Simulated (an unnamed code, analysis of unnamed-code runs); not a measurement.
# Charge state 0 of B_Al in AlN (P6_3mc)

Wanted: the geometry of B_Al at charge 0 in AlN (P6_3mc), and the states that it brings. We take a cell of 72 host atoms with 1 Al taken out and 1 B put in.

Main program and level: unnamed code; plane-wave PAW DFT, PBE; relaxation and single points of a defect supercell.

**1. Starting point**

The cell holds 72 atoms: 35 Al, 36 N and 1 B. Its edges and angles: a = 9.389 Å, b = 9.389 Å, c = 10.035 Å, α = 90.0°, β = 90.0°, γ = 120.0°. It derives from AlN (space group P6_3mc). Nearest the centre at fractional (0.444, 0.556, 0.500): B34 at 0.00 Å, N11 at 1.90 Å, N43 at 1.90 Å, N35 at 1.90 Å, N40 at 1.91 Å, Al9 at 3.09 Å, Al13 at 3.09 Å, Al41 at 3.09 Å.

As a file:

```xyz
72
Lattice="9.3893 0.0000 0.0000 -4.6946 8.1313 0.0000 0.0000 0.0000 10.0348" Properties=species:S:1:pos:R:3 pbc="T T T"
Al    1.5649    0.9035    2.5049
Al    0.0000    1.8070    5.0136
N     1.5649    0.9035    4.4192
N     0.0000    1.8070    1.9104
Al    1.5649    0.9035    7.5223
Al    0.0000    1.8070   10.0310
N     1.5649    0.9035    9.4366
N     0.0000    1.8070    6.9279
Al    0.0000    3.6139    2.5049
Al   -1.5649    4.5174    5.0136
N     0.0000    3.6139    4.4192
N    -1.5649    4.5174    1.9104
Al    0.0000    3.6139    7.5223
Al   -1.5649    4.5174   10.0310
N     0.0000    3.6139    9.4366
N    -1.5649    4.5174    6.9279
Al   -1.5649    6.3244    2.5049
Al   -3.1298    7.2279    5.0136
N    -1.5649    6.3244    4.4192
N    -3.1298    7.2279    1.9104
Al   -1.5649    6.3244    7.5223
Al   -3.1298    7.2279   10.0310
N    -1.5649    6.3244    9.4366
N    -3.1298    7.2279    6.9279
Al    4.6946    0.9035    2.5049
Al    3.1298    1.8070    5.0136
N     4.6946    0.9035    4.4192
N     3.1298    1.8070    1.9104
Al    4.6946    0.9035    7.5223
Al    3.1298    1.8070   10.0310
N     4.6946    0.9035    9.4366
N     3.1298    1.8070    6.9279
Al    3.1298    3.6139    2.5049
B     1.5649    4.5174    5.0136
N     3.1298    3.6139    4.4192
N     1.5649    4.5174    1.9104
Al    3.1298    3.6139    7.5223
Al    1.5649    4.5174   10.0310
N     3.1298    3.6139    9.4366
N     1.5649    4.5174    6.9279
Al    1.5649    6.3244    2.5049
Al    0.0000    7.2279    5.0136
N     1.5649    6.3244    4.4192
N     0.0000    7.2279    1.9104
Al    1.5649    6.3244    7.5223
Al    0.0000    7.2279   10.0310
N     1.5649    6.3244    9.4366
N     0.0000    7.2279    6.9279
Al    7.8244    0.9035    2.5049
Al    6.2595    1.8070    5.0136
N     7.8244    0.9035    4.4192
N     6.2595    1.8070    1.9104
Al    7.8244    0.9035    7.5223
Al    6.2595    1.8070   10.0310
N     7.8244    0.9035    9.4366
N     6.2595    1.8070    6.9279
Al    6.2595    3.6139    2.5049
Al    4.6946    4.5174    5.0136
N     6.2595    3.6139    4.4192
N     4.6946    4.5174    1.9104
Al    6.2595    3.6139    7.5223
Al    4.6946    4.5174   10.0310
N     6.2595    3.6139    9.4366
N     4.6946    4.5174    6.9279
Al    4.6946    6.3244    2.5049
Al    3.1298    7.2279    5.0136
N     4.6946    6.3244    4.4192
N     3.1298    7.2279    1.9104
Al    4.6946    6.3244    7.5223
Al    3.1298    7.2279   10.0310
N     4.6946    6.3244    9.4366
N     3.1298    7.2279    6.9279
```

The host's dielectric constants go in as inputs: (4.49, 4.49, 4.72) for the electrons alone, (8.15, 8.15, 9.65) with the ions, computed on the host (DFPT, PBEsol, on the r2SCAN cell), and a cell off the functional's own equilibrium shifts the ionic part.

The cell's shortest repeat is 9.4 Å.

**2. Relaxation, PBE**

Random displacements of about 0.05 Å break the site symmetry at the start, so that the relaxation can reach a distorted minimum if there is one. Forces are taken at the zone centre alone.

Contents of q0.relax_smeared/input.yaml:

```yaml
crystal:
  lattice:
    - [9.38927087, 9.0e-08, 0.0]
    - [-4.69463551, 8.13134706, 0.0]
    - [0.0, 0.0, 10.03480661]
  atoms:
    - { symbol: Al, position: [0.22222222, 0.11111111, 0.24961769] }
    - { symbol: Al, position: [0.11111111, 0.22222222, 0.49961769] }
    - { symbol: "N", position: [0.22222222, 0.11111111, 0.44038231] }
    - { symbol: "N", position: [0.11111111, 0.22222222, 0.19038231] }
    - { symbol: Al, position: [0.22222222, 0.11111111, 0.74961769] }
    - { symbol: Al, position: [0.11111111, 0.22222222, 0.99961769] }
    - { symbol: "N", position: [0.22222222, 0.11111111, 0.94038231] }
    - { symbol: "N", position: [0.11111111, 0.22222222, 0.69038231] }
    - { symbol: Al, position: [0.22222222, 0.44444444, 0.24961769] }
    - { symbol: Al, position: [0.11111111, 0.55555556, 0.49961769] }
    - { symbol: "N", position: [0.22222222, 0.44444444, 0.44038231] }
    - { symbol: "N", position: [0.11111111, 0.55555556, 0.19038231] }
    - { symbol: Al, position: [0.22222222, 0.44444444, 0.74961769] }
    - { symbol: Al, position: [0.11111111, 0.55555556, 0.99961769] }
    - { symbol: "N", position: [0.22222222, 0.44444444, 0.94038231] }
    - { symbol: "N", position: [0.11111111, 0.55555556, 0.69038231] }
    - { symbol: Al, position: [0.22222222, 0.77777778, 0.24961769] }
    - { symbol: Al, position: [0.11111111, 0.88888889, 0.49961769] }
    - { symbol: "N", position: [0.22222222, 0.77777778, 0.44038231] }
    - { symbol: "N", position: [0.11111111, 0.88888889, 0.19038231] }
    - { symbol: Al, position: [0.22222222, 0.77777778, 0.74961769] }
    - { symbol: Al, position: [0.11111111, 0.88888889, 0.99961769] }
    - { symbol: "N", position: [0.22222222, 0.77777778, 0.94038231] }
    - { symbol: "N", position: [0.11111111, 0.88888889, 0.69038231] }
    - { symbol: Al, position: [0.55555556, 0.11111111, 0.24961769] }
    - { symbol: Al, position: [0.44444444, 0.22222222, 0.49961769] }
    - { symbol: "N", position: [0.55555556, 0.11111111, 0.44038231] }
    - { symbol: "N", position: [0.44444444, 0.22222222, 0.19038231] }
    - { symbol: Al, position: [0.55555556, 0.11111111, 0.74961769] }
    - { symbol: Al, position: [0.44444444, 0.22222222, 0.99961769] }
    - { symbol: "N", position: [0.55555556, 0.11111111, 0.94038231] }
    - { symbol: "N", position: [0.44444444, 0.22222222, 0.69038231] }
    - { symbol: Al, position: [0.55555556, 0.44444444, 0.24961769] }
    - { symbol: B, position: [0.44444444, 0.55555556, 0.49961769] }
    - { symbol: "N", position: [0.55555556, 0.44444444, 0.44038231] }
    - { symbol: "N", position: [0.44444444, 0.55555556, 0.19038231] }
    - { symbol: Al, position: [0.55555556, 0.44444444, 0.74961769] }
    - { symbol: Al, position: [0.44444444, 0.55555556, 0.99961769] }
    - { symbol: "N", position: [0.55555556, 0.44444444, 0.94038231] }
    - { symbol: "N", position: [0.44444444, 0.55555556, 0.69038231] }
    - { symbol: Al, position: [0.55555556, 0.77777778, 0.24961769] }
    - { symbol: Al, position: [0.44444444, 0.88888889, 0.49961769] }
    - { symbol: "N", position: [0.55555556, 0.77777778, 0.44038231] }
    - { symbol: "N", position: [0.44444444, 0.88888889, 0.19038231] }
    - { symbol: Al, position: [0.55555556, 0.77777778, 0.74961769] }
    - { symbol: Al, position: [0.44444444, 0.88888889, 0.99961769] }
    - { symbol: "N", position: [0.55555556, 0.77777778, 0.94038231] }
    - { symbol: "N", position: [0.44444444, 0.88888889, 0.69038231] }
    - { symbol: Al, position: [0.88888889, 0.11111111, 0.24961769] }
    - { symbol: Al, position: [0.77777778, 0.22222222, 0.49961769] }
    - { symbol: "N", position: [0.88888889, 0.11111111, 0.44038231] }
    - { symbol: "N", position: [0.77777778, 0.22222222, 0.19038231] }
    - { symbol: Al, position: [0.88888889, 0.11111111, 0.74961769] }
    - { symbol: Al, position: [0.77777778, 0.22222222, 0.99961769] }
    - { symbol: "N", position: [0.88888889, 0.11111111, 0.94038231] }
    - { symbol: "N", position: [0.77777778, 0.22222222, 0.69038231] }
    - { symbol: Al, position: [0.88888889, 0.44444444, 0.24961769] }
    - { symbol: Al, position: [0.77777778, 0.55555556, 0.49961769] }
    - { symbol: "N", position: [0.88888889, 0.44444444, 0.44038231] }
    - { symbol: "N", position: [0.77777778, 0.55555556, 0.19038231] }
    - { symbol: Al, position: [0.88888889, 0.44444444, 0.74961769] }
    - { symbol: Al, position: [0.77777778, 0.55555556, 0.99961769] }
    - { symbol: "N", position: [0.88888889, 0.44444444, 0.94038231] }
    - { symbol: "N", position: [0.77777778, 0.55555556, 0.69038231] }
    - { symbol: Al, position: [0.88888889, 0.77777778, 0.24961769] }
    - { symbol: Al, position: [0.77777778, 0.88888889, 0.49961769] }
    - { symbol: "N", position: [0.88888889, 0.77777778, 0.44038231] }
    - { symbol: "N", position: [0.77777778, 0.88888889, 0.19038231] }
    - { symbol: Al, position: [0.88888889, 0.77777778, 0.74961769] }
    - { symbol: Al, position: [0.77777778, 0.88888889, 0.99961769] }
    - { symbol: "N", position: [0.88888889, 0.77777778, 0.94038231] }
    - { symbol: "N", position: [0.77777778, 0.88888889, 0.69038231] }
  host:
    repeats: [3, 3, 2]
    atoms:
      - { symbol: Al, position: [0.66666667, 0.33333333, 0.49923537] }
      - { symbol: Al, position: [0.33333333, 0.66666667, 0.99923537] }
      - { symbol: "N", position: [0.66666667, 0.33333333, 0.88076463] }
      - { symbol: "N", position: [0.33333333, 0.66666667, 0.38076463] }
basis:
  ecutwfc: 420
  xc_grid: 2
hamiltonian:
  xc: pbe
  pseudopotentials: { kind: paw, paw: { folder: soft_1 } }
kpoints:
  mp_grid: { grid: [1, 1, 1] }
scf:
  occupations: { method: fermi_dirac, width: 0.01 }
  max_iter: 80
output:
  forces: true
  charged_corrections:
    epsilon: [4.49, 4.49, 4.72]
    static_epsilon: [8.15, 8.15, 9.65]
    defect_position: [0.444444, 0.555556, 0.499618]
relax:
  f_tol: 0.01
  max_steps: 80
  random_displacement: { amplitude: 0.05, seed: 2510 }
checkpoint:
  write: "../q0.relax_smeared.run"
  compress: false
  write_wavefunctions: true
  write_every: 100000
```

The run is started by

```bash
$ dft run input.yaml --threads 4 --pin off --max-ram 7536MiB --backend cpu --events-out ev --progress --plain --runs-dir out
```

Numbers of over 12 decimals in the logs are rounded to 6 here.

The log of the run:

```text
[... repeated set-up lines and file paths are left out, and long positions are rounded to six places ...]
Engine: dft, aarch64-unknown-linux-gnu
Pseudopotentials: kind: paw
Pseudopotential: Al, paw, valence charge 3, recommended cutoff 420 eV (normal), soft_1/Al.paw
Pseudopotential: N, paw, valence charge 5, recommended cutoff 420 eV (normal), soft_1/N.paw
Pseudopotential: B, paw, valence charge 3, recommended cutoff 420 eV (normal), soft_1/B.paw
Functional definition: PBE
  parameter kappa = 0.804
  parameter beta = 0.066725
  exchange = pbe_x(kappa = kappa, mu = beta*pi^2/3)
  correlation = pbe_c(beta = beta)
Crystal: 72 atoms, lattice volume = 766.132 Å³
Basis set: ecut = 420 eV, 14913 PW (Γ), exchange–correlation on 128×128×144 points (8 copies of the dense FFT grid, shifted against one another)
Bands: 216, of which v1, the nominal top of the filled ones, is band 144 counted from 1 (143 counted from 0)
Symmetry: 1 space group operations
k-points: 1
Non-local potential: Al, projectors of the file, l = 0: 2, l = 1: 2, l = 2: 1
Non-local potential: N, projectors of the file, l = 0: 2, l = 1: 2, l = 2: 1
Non-local potential: B, projectors of the file, l = 0: 2, l = 1: 2, l = 2: 1
PAW form: soft (Blöchl's): semilocal exchange-correlation on the pseudo side does not see the compensation charge
PAW one-centre angular grid: Al, 110 points (default); XC on 64 Gauss nodes
PAW one-centre angular grid: N, 110 points (default); XC on 64 Gauss nodes
PAW one-centre angular grid: B, 110 points (default); XC on 64 Gauss nodes
Initial density: superposition of atomic densities (chi_scale 0.1, normalization cell, long waves kept (reshape's long-wave potential 0.08 eV rms))
Initial wavefunctions: pseudopotential atomic-orbital guess
Functional: x = pbe(κ = 0.804, μ = 0.219515), c = pbe(β = 0.066725)
SCF iter   1: F=—  HF=-32935.344208 eV  |F-HF|=—  |Δ(HF+E_count)|=         —  Δρ=1.37e-1  dr2=1.78e2  ethr=3.10e-3  ⟨swp⟩=6.0  Hψ=859  notcnv=0  defer=40
preconditioner: auto → Resta (q_TF=auto, 2.318 Å⁻¹)  ε∞=3.7  [insulator: Δε(μ)=4.727 eV  Ē_g=13.983 eV  σ=0.010 eV  W_gap=1.00  n_scr=156 (ndim 8)  ℏωp=22.8 eV  f_vac=0.000  D(μ)=0.00/eV (n_scr^D=0)  ε∞_Penn≈3.7]
SCF iter   2: F=—  HF=-32884.755550 eV  |F-HF|=—  |Δ(HF+E_count)|=    5.06e1  Δρ=4.67e-2  dr2=9.52e0  ethr=3.10e-3  ⟨swp⟩=3.0  Hψ=460  notcnv=0  defer=68
SCF iter   3: F=—  HF=-32883.319960 eV  |F-HF|=—  |Δ(HF+E_count)|=    1.44e0  Δρ=2.47e-2  dr2=2.77e0  ethr=3.10e-3  ⟨swp⟩=1.0  Hψ=249  notcnv=0  defer=68
SCF iter   4: F=—  HF=-32883.160551 eV  |F-HF|=—  |Δ(HF+E_count)|=   1.59e-1  Δρ=1.83e-3  dr2=2.01e-2  ethr=9.60e-4  ⟨swp⟩=2.0  Hψ=152  notcnv=0  defer=68
SCF iter   5: F=—  HF=-32883.181242 eV  |F-HF|=—  |Δ(HF+E_count)|=   2.07e-2  Δρ=3.66e-4  dr2=9.97e-4  ethr=6.96e-6  ⟨swp⟩=2.0  Hψ=296  notcnv=0  defer=68
SCF iter   6: F=—  HF=-32883.181767 eV  |F-HF|=—  |Δ(HF+E_count)|=   5.25e-4  Δρ=1.06e-4  dr2=7.51e-5  ethr=3.46e-7  ⟨swp⟩=2.0  Hψ=328  notcnv=0  defer=68
SCF iter   7: F=—  HF=-32883.181779 eV  |F-HF|=—  |Δ(HF+E_count)|=   1.24e-5  Δρ=2.33e-5  dr2=3.42e-6  ethr=2.61e-8  ⟨swp⟩=2.0  Hψ=284  notcnv=0  defer=68
SCF iter   8: F=-32883.181781 eV  HF=-32883.181781 eV  |F-HF|=1.31e-8  |Δ(HF+E_count)|=   1.47e-6  Δρ=3.56e-6  dr2=8.08e-8  ethr=8.68e-10  ⟨swp⟩=3.0  Hψ=508  notcnv=0
SCF 1 converged in 8 iterations: F = -32883.181781 eV  dr2 = 8.08e-8
  greatest PAW one-centre occupation: 0.788 electrons in one spin orbital (limit 2), on the N atom at site 70 (counted from 0), in its partial waves of l = 0
relax step   1: F+E_penalty+E_count = -32883.18178052 eV  Δ(F+E_penalty+E_count) = +0.000e0 eV  max|allowed force component| = 2.251e0 eV/Å  Δτ_max = 0.0000 Å  (8 SCF iters, dr2 threshold 2.50e-6 eV, accepted)
[... the SCF cycles and remarks between the steps are left out from here to the last step ...]
relax step   2: F+E_penalty+E_count = -32885.25753570 eV  Δ(F+E_penalty+E_count) = -2.076e0 eV  max|allowed force component| = 1.555e0 eV/Å  Δτ_max = 0.1310 Å  (6 SCF iters, dr2 threshold 1.00e-4 eV, accepted)
relax step   3: F+E_penalty+E_count = -32886.05806767 eV  Δ(F+E_penalty+E_count) = -8.005e-1 eV  max|allowed force component| = 3.295e-1 eV/Å  Δτ_max = 0.1280 Å  (5 SCF iters, dr2 threshold 1.00e-4 eV, accepted)
relax step   4: F+E_penalty+E_count = -32886.06806280 eV  Δ(F+E_penalty+E_count) = -9.995e-3 eV  max|allowed force component| = 3.358e-1 eV/Å  Δτ_max = 0.0283 Å  (5 SCF iters, dr2 threshold 6.78e-6 eV, accepted)
relax step   5: F+E_penalty+E_count = -32886.08083273 eV  Δ(F+E_penalty+E_count) = -1.277e-2 eV  max|allowed force component| = 9.031e-3 eV/Å  Δτ_max = 0.0162 Å  (5 SCF iters, dr2 threshold 7.05e-6 eV, accepted)
iter 1 solved again at ethr=3.67e-10 eV; its pass at ethr=3.10e-3 eV (dr2=1.06e-6 eV) is discarded
SCF iter   1: F=—  HF=-32886.081412 eV  |F-HF|=—  |Δ(HF+E_count)|=         —  Δρ=1.19e-5  dr2=1.09e-6  ethr=3.67e-10  ⟨swp⟩=1.0  Hψ=602  notcnv=0  defer=68
SCF iter   2: F=—  HF=-32886.080833 eV  |F-HF|=—  |Δ(HF+E_count)|=   5.79e-4  Δρ=6.22e-6  dr2=3.73e-7  ethr=3.67e-10  ⟨swp⟩=2.0  Hψ=292  notcnv=0  defer=68
SCF iter   3: F=—  HF=-32886.080833 eV  |F-HF|=—  |Δ(HF+E_count)|=   3.10e-8  Δρ=3.17e-6  dr2=1.03e-7  ethr=1.30e-10  ⟨swp⟩=2.0  Hψ=239  notcnv=0  defer=68
SCF iter   4: F=-32886.080833 eV  HF=-32886.080833 eV  |F-HF|=7.38e-9  |Δ(HF+E_count)|=   1.47e-8  Δρ=1.46e-6  dr2=1.28e-8  ethr=3.47e-11  ⟨swp⟩=3.0  Hψ=508  notcnv=0
SCF 6 converged in 4 iterations: F = -32886.080833 eV  dr2 = 1.28e-8
relax step   6: F+E_penalty+E_count = -32886.08083297 eV  Δ(F+E_penalty+E_count) = -2.347e-7 eV  max|allowed force component| = 9.065e-3 eV/Å  Δτ_max = 0.0000 Å  (4 SCF iters, accepted)
NSCF: frozen V_eff on 1 k-points
the band table was solved once a step of the walk had ended and its energy, with any forces and stress, was formed, with the checks that follow a solve (1120 applications of the Hamiltonian). They found nothing against the state; [...]
SCF converged after 4 iterations
Free energy (F): -32886.080833 eV
Harris-Foulkes:  -32886.080833 eV  (|F-HF|=7.38e-9)
Internal energy: -32886.080833 eV  (E = F + TS)
E sigma→0 (E₀):  -32886.080833 eV
Fermi energy:    8.910748 eV
--- Per-component energies (eV) ---
  E_band       = 493.879827
  E_kinetic    = 5629.483951
  E_local      = -7717.016222  (includes V_loc(G=0)·N_el)
  E_nonlocal   = 1588.843787
  E_hartree    = 2847.265260
  E_xc         = -3546.104536
  E_vxc        = -3841.926585  (∫ρ·V_xc dr)
  E_paw        = -21125.589729  (= ΣΔE_a)
  E_vpaw       = -860.064164  (= ΣTr[D̂ρ^β])
  E_aug_tail   = 0.031326  (compensation charges beyond the density's cutoff)
  E_ewald      = -10562.994669
  E_smearing   = -0.000000  (= −TS)
  E_closure    = 0.000000  (closes the sum)
  Σ components = -32886.080833   (vs F -32886.080833, Δ=0.00e0)
--- Forces (eV/Å), atoms counted from 1 ---
  atom   1  Al     0.00094907    -0.00011228    -0.00068173
  atom   2  Al    -0.00064487    -0.00001811     0.00024104
  [... 6 atoms left out ...]
  atom   9  Al    -0.00126125     0.00039659     0.00451071
  [... 1 atom left out ...]
  atom  11  N      0.00738760     0.00069595    -0.00620655
  [... 1 atom left out ...]
  atom  13  Al     0.00371498    -0.00184357    -0.00052329
  [... 19 atoms left out ...]
  atom  33  Al    -0.00048015     0.00046537     0.00906176
  atom  34  B     -0.00094949    -0.00312934    -0.00633384
  atom  35  N     -0.00709474     0.00313006    -0.00484824
  [... 4 atoms left out ...]
  atom  40  N      0.00017623     0.00210030     0.00866362
  atom  41  Al    -0.00079378     0.00294031     0.00676119
  [... 1 atom left out ...]
  atom  43  N      0.00086064    -0.00899127    -0.00810286
  [... 1 atom left out ...]
  atom  45  Al     0.00203607     0.00054306    -0.00077088
  [... 27 atoms left out ...]
  max |Σ_I F_I| component: 2.32e-4 eV/Å
--- Band table (eV) ---
  k-point 0: bands = ["-8.1786", "-7.4266", "-7.2631", "-7.0877", [... 208 left out ...] "17.0335", "17.3340", "17.4580", "17.4822"]
--- Relaxed structure (6 steps of the walk, 6 accepted, 0 SCFs on fresh bases) ---
  F+E_penalty+E_count = -32886.08083297 eV   max|allowed force component| = 9.065e-3 eV/Å
  atoms:
    - { symbol: Al, position: [0.222224, 0.111385, 0.248924] }
    - { symbol: Al, position: [0.116216, 0.225562, 0.499217] }
    [... 6 atoms left out ...]
    - { symbol: Al, position: [0.227763, 0.447232, 0.253111] }
    [... 1 atom left out ...]
    - { symbol: N, position: [0.246939, 0.456885, 0.447909] }
    [... 1 atom left out ...]
    - { symbol: Al, position: [0.224395, 0.445575, 0.742129] }
    [... 19 atoms left out ...]
    - { symbol: Al, position: [0.552546, 0.447221, 0.253066] }
    - { symbol: B, position: [0.444303, 0.555557, 0.502955] }
    - { symbol: N, position: [0.542963, 0.456846, 0.447883] }
    [... 4 atoms left out ...]
    - { symbol: N, position: [0.444260, 0.555483, 0.667947] }
    - { symbol: Al, position: [0.552515, 0.771965, 0.253090] }
    [... 1 atom left out ...]
    - { symbol: N, position: [0.542964, 0.752876, 0.447917] }
    [... 1 atom left out ...]
    - { symbol: Al, position: [0.554171, 0.775329, 0.742143] }
    [... 27 atoms left out ...]
```

Wall time 16 s (4 threads of Arm Neoverse V2, shared host); peak memory 0.85 GiB; 59 s of CPU time.

Step by step:

```
step  energy less that of the first step (eV)  largest force component (eV/Å)
   1                                   0.0000                          2.2509
   2                                  -2.0758                          1.5555
   3                                  -2.8763                          0.3295
   4                                  -2.8863                          0.3358
   5                                  -2.8991                          0.0090
   6                                  -2.8991                          0.0091
```

The atoms that moved most (Å, from the sites as typed, ahead of the random displacement, the mean shift of all atoms taken out):

```
atom      dx      dy      dz  length
 N40   0.000   0.000  -0.220   0.220
 N11   0.175   0.102   0.081   0.218
 N35  -0.175   0.101   0.080   0.218
 N43   0.000  -0.202   0.081   0.217
Al37  -0.017   0.010  -0.070   0.073
Al13   0.016   0.010  -0.070   0.073
Al45   0.000  -0.019  -0.070   0.073
Al41   0.000  -0.047   0.040   0.061
```

The largest force component ends at 0.0091 eV/Å, within the tolerance of 0.01 eV/Å. The energy fell by 2.90 eV, counted from the randomly displaced start.

Neighbours of B34 at the end:

```
atom  distance (Å)
 N40         1.656
 N43         1.697
 N11         1.697
 N35         1.697
Al45         2.992
Al37         2.993
Al13         2.993
Al41         3.063
 Al9         3.064
Al33         3.064
Al42         3.089
Al58         3.089
Al66         3.089
Al10         3.090
 Al2         3.090
Al26         3.090
```

[end of part 1 of 2]

[Logs are printed without paths, hosts, clocks, repeated set-up lines and the standing remarks that a program may print on its own settings, such as how far it seeks lower states.]

[Hosts, paths, dates, database ids (printed as entryN), source tags and the programs' standing remarks are cut or masked in the printed files.]

[A defect's name tells the site on which it was built; relaxed atoms can leave that site.]

[For some hosts the program warned that the k-mesh of the response run may be too coarse for force constants and the static dielectric constant; such warnings are not shown here.]
